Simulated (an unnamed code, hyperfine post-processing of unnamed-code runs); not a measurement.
# Reading the 7Li spectrum of LiMnO2

Calculated values: DFT, PBEsol+U, plane-wave PAW, default files (PAW set soft_2), collinear spin, scalar-relativistic (unnamed code), contact and point-dipole shifts scaled to 320 K with Θ = 0 K (a pure Curie law); spin-only moments, above the ordering temperature.

```xyz
8
Lattice="2.8080 0.0000 0.0000 0.0000 4.5740 0.0000 0.0000 0.0000 5.7520" Properties=species:S:1:pos:R:3 pbc="T T T"
Mn    1.4040    2.2870    2.0826
Mn    0.0000    0.0000    3.6694
O     1.4040    0.0000    2.3155
O     0.0000    2.2870    3.4365
O     1.4040    0.0000    4.9612
O     0.0000    2.2870    0.7908
Li    1.4040    2.2870    5.0657
Li    0.0000    0.0000    0.6863
```

7Li MAS at 2.35 T (38.9 MHz), 30 kHz, 320 K; contact and dipolar shift alone, no orbital or quadrupolar part; lines under 1.5 % of the strongest are left out. NMR lines, with heights relative to the strongest:

```tsv
position (ppm)	intensity
-2217.2	4.9
-1445.8	22
-674.4	100
97.1	100
868.5	57
1640.0	35
2411.4	9.0
3182.8	1.9
```

**Question.** Which lines are isotropic ones rather than spinning sidebands, and which Li atoms give them?

Sidebands are spaced by 771 ppm (the spinning rate over the resonance of 38.9 MHz). An isotropic line need not be the tallest: it is the area-weighted centre of its own family of sidebands, and the one that stays put when the rate is changed. Isotropic shifts: 97 ppm for atom 7 and the 1 atom equivalent to it (10 Mn through links of 86 to 93° (12) and 175° (4)), reduced anisotropy 2145 ppm.

Run time: 7.9 s on 4 threads of Intel Xeon Platinum 8259CL at 2.50GHz (Skylake/Cascade Lake), shared host (unnamed code, SCF and fields at the nuclei, PBEsol+U, spin-polarised, LiMnO2, 8 atoms, k-mesh 8×5×4, cutoff 420 eV).

[Logs are printed without paths, hosts, clocks, repeated set-up lines and the standing remarks that a program may print on its own settings, such as how far it seeks lower states.]

[Hosts, paths, dates, database ids (printed as entryN), source tags and the programs' standing remarks are cut or masked in the printed files.]
